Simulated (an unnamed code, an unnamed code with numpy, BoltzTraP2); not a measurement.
# Strain and the band edges of CdS (Greenockite), part 2 of 2

Wanted: volume and shear deformation potentials of CdS (Greenockite), with elastic constants from the same runs.

unnamed code; DFT PBEsol, scalar-relativistic, plane waves, PAW.

So far. Step 5 (Strained cell: uniform, -0.5 %): The pressure is -0.09 GPa.

The database entry behind the starting cell differs from later determinations by our own check (about 0.35 % long), so it need not match the best structure at ambient conditions.

### 8. Strained cell: along z, +0.5 %

A stretch along z gives the potentials and stresses for that axis.

The cell differs from the one that the last finished run ended in (a 4.129 → 4.150 Å, c 6.737 → 6.771 Å; other edges change by under 0.2 %).

Contents of input.yaml:

```yaml
crystal:
  lattice:
    - [4.1499997542, 0.0, 0.0]
    - [-2.0749998771, 3.5940052129, 0.0]
    - [0.0, 0.0, 6.770685]
  atoms:
    - { symbol: Cd, position: [0.3333333333, 0.6666666667, -0.0010371556] }
    - { symbol: Cd, position: [0.6666666667, 0.3333333333, 0.4989628444] }
    - { symbol: S, position: [0.3333333333, 0.6666666667, 0.3760371556] }
    - { symbol: S, position: [0.6666666667, 0.3333333333, 0.8760371556] }
kpoints:
  mp_grid: { grid: [6, 6, 4] }
hamiltonian:
  xc: pbesol
scf:
  occupations: { method: gaussian, width: 0.01 }
  n_extra_bands: 8
output:
  forces: true
  stress: true
  eigenvalues: true
  eigenstates: { kpoints: [[0.0, 0.0, 0.0], [0.0, 0.0, 0.0]] }
  write_potential: true
  volumetric_format: npy
relax:
  adjacent_minimum: "off"
  f_tol: 0.002
  max_steps: 30
```

Command:

```sh
dft run input.yaml --threads 4 --pin off --max-ram 9216MiB --backend cpu --events-out ev --progress --plain --runs-dir out
```

Numbers of over 12 decimals in the logs are rounded to 6 here.

What it wrote:

```text
[...]
Crystal: 4 atoms, lattice volume = 100.986 Å³
Basis set: ecut = 420 eV, 1973 PW (Γ), exchange–correlation on 60×60×96 points (8 copies of the dense FFT grid, shifted against one another)
Bands: 34, of which v1, the nominal top of the filled ones, is band 26 counted from 1 (25 counted from 0)
Symmetry: 12 space group operations
[...]
--- Relaxed structure (4 steps of the walk, 4 accepted, 0 SCFs on fresh bases) ---
  F+E_penalty+E_count = -18140.44165936 eV   max|allowed force component| = 1.631e-4 eV/Å
  atoms:
    - { symbol: Cd, position: [0.333333, 0.666667, -0.0004803] }
    - { symbol: Cd, position: [0.666667, 0.333333, 0.499520] }
    - { symbol: S, position: [0.333333, 0.666667, 0.375480] }
    - { symbol: S, position: [0.666667, 0.333333, 0.875480] }
[key lines of the parts left out:]
SCF converged after 2 iterations
Free energy (F): -18140.441659 eV
Fermi energy:    7.081144 eV
P = ⅓ Tr σ = -1.2590 GPa (-12.590 kbar)
```

It took 6 s on 4 threads of Intel Xeon Platinum 8259CL at 2.50GHz (Skylake/Cascade Lake), shared host; peak memory 0.47 GiB; 22 s of CPU time.

From the run's Fermi level; bands 1 to 26 are filled. Levels at the listed points:

```tsv
k1	k2	k3	band 24 (eV)	band 25 (eV)	band 26 (eV)	band 27 (eV)	band 28 (eV)	band 29 (eV)
0	0	0	-0.5733	-0.5198	-0.5198	0.5197	2.148	5.852
0	0	0	-0.5733	-0.5198	-0.5198	0.5197	2.148	5.852
```

### 9. Strained cell: along z, -0.5 %

The same strain reversed: the difference of the two runs gives the linear term.

The cell differs from the one that the last finished run ended in (c 6.771 → 6.703 Å).

Changes to input.yaml since step 8:

```diff
@@ -4,3 +4,3 @@
     - [-2.0749998771, 3.5940052129, 0.0]
-    - [0.0, 0.0, 6.770685]
+    - [0.0, 0.0, 6.703315]
   atoms:
```

What it wrote:

```text
[...]
Crystal: 4 atoms, lattice volume = 99.981 Å³
Basis set: ecut = 420 eV, 1949 PW (Γ), exchange–correlation on 60×60×90 points (8 copies of the dense FFT grid, shifted against one another)
Bands: 34, of which v1, the nominal top of the filled ones, is band 26 counted from 1 (25 counted from 0)
Symmetry: 12 space group operations
[...]
--- Relaxed structure (4 steps of the walk, 4 accepted, 0 SCFs on fresh bases) ---
  F+E_penalty+E_count = -18140.44740655 eV   max|allowed force component| = 1.892e-4 eV/Å
  atoms:
    - { symbol: Cd, position: [0.333333, 0.666667, -0.00159926] }
    - { symbol: Cd, position: [0.666667, 0.333333, 0.498401] }
    - { symbol: S, position: [0.333333, 0.666667, 0.376599] }
    - { symbol: S, position: [0.666667, 0.333333, 0.876599] }
[key lines of the parts left out:]
SCF converged after 2 iterations
Free energy (F): -18140.447407 eV
Fermi energy:    7.228180 eV
P = ⅓ Tr σ = -0.6907 GPa (-6.907 kbar)
```

It took 6 s on 4 threads; peak memory 0.48 GiB.

From the run's Fermi level; bands 1 to 26 are filled. Levels at the listed points:

```tsv
k1	k2	k3	band 24 (eV)	band 25 (eV)	band 26 (eV)	band 27 (eV)	band 28 (eV)	band 29 (eV)
0	0	0	-0.5637	-0.5395	-0.5395	0.5394	2.082	5.799
0	0	0	-0.5637	-0.5395	-0.5395	0.5394	2.082	5.799
```

### 10. Deformation potentials

Levels of different cells share no zero. Differences between bands need none; single edges are taken against the potential at the nuclei and a deep semicore band.

This step: DFT PBEsol, scalar-relativistic, plane waves, PAW (unnamed code with numpy post-processing).

Numbers from this step:

```yaml
modulus_for_uniform_scaling_voigt: 56.8 GPa
conduction_volume_potential: -4.073 eV, from the deepest semicore band
valence_volume_potential: -1.865 eV, from the deepest semicore band
longitudinal_constants: 82.1, 82.1, 90.4 GPa, along x, y and z of the run's Cartesian frame, ions relaxed
bulk_modulus: 56.7 GPa
volume_deformation_potential_of_the_gap: -2.208 eV, dE_gap/dlnV
pressure_coefficient_of_the_gap: 38.9 meV/GPa
```

Central differences at +-0.005; hydro per unit volume strain; mean over a degenerate set; potential at the nuclei: smooth potential under a Gaussian of 0.2 Å, mean over atoms; neither reference gives absolute potentials; axial rows are left out, since a level close to the edge can cross it under strain. Deformation, by row:

```tsv
strain	band	point	kx (Å⁻¹)	ky (Å⁻¹)	kz (Å⁻¹)	dE/d(strain), from the electrostatic potential at the nuclei (eV)	the same from the deepest semicore band (eV)	lowest branch less the mean (eV)	highest branch less the mean (eV)
hydro	conduction	Γ	0	0	0	-4.329	-4.073	-	-
hydro	valence	Γ	0	0	0	-2.121	-1.865	0	0
```

One per cent more volume, by uniform scaling, moves the gap of 1.06 eV by -22 meV.

### 11. Summary of results

```json
{"modulus for uniform scaling (Voigt)": "56.8 GPa", "conduction volume potential": "-4.073 eV, from the deepest semicore band", "valence volume potential": "-1.865 eV, from the deepest semicore band", "longitudinal constants": "82.1, 82.1, 90.4 GPa, along x, y and z of the run's Cartesian frame, ions relaxed", "bulk modulus": "56.7 GPa", "volume deformation potential of the gap": "-2.208 eV, dE_gap/dlnV", "pressure coefficient of the gap": "38.9 meV/GPa"}
```

What this shows: The gap changes by -2.21 eV per unit of uniform volume strain, and by 39 meV per GPa of hydrostatic pressure. Uniform shrinking of the cell opens the gap. Differences between bands need no reference. Shifts of a single edge depend on the reference, and neither one used here is absolute. Spin–orbit coupling is left out, which can shift and split bands of the heavier elements.

[Launcher and loader lines and one remark on files are left out of these logs.]

[Logs are printed without paths, hosts, clocks, repeated set-up lines and the standing remarks that a program may print on its own settings, such as how far it seeks lower states.]

[Hosts, paths, dates, database ids (printed as entryN), source tags and the programs' standing remarks are cut or masked in the printed files.]
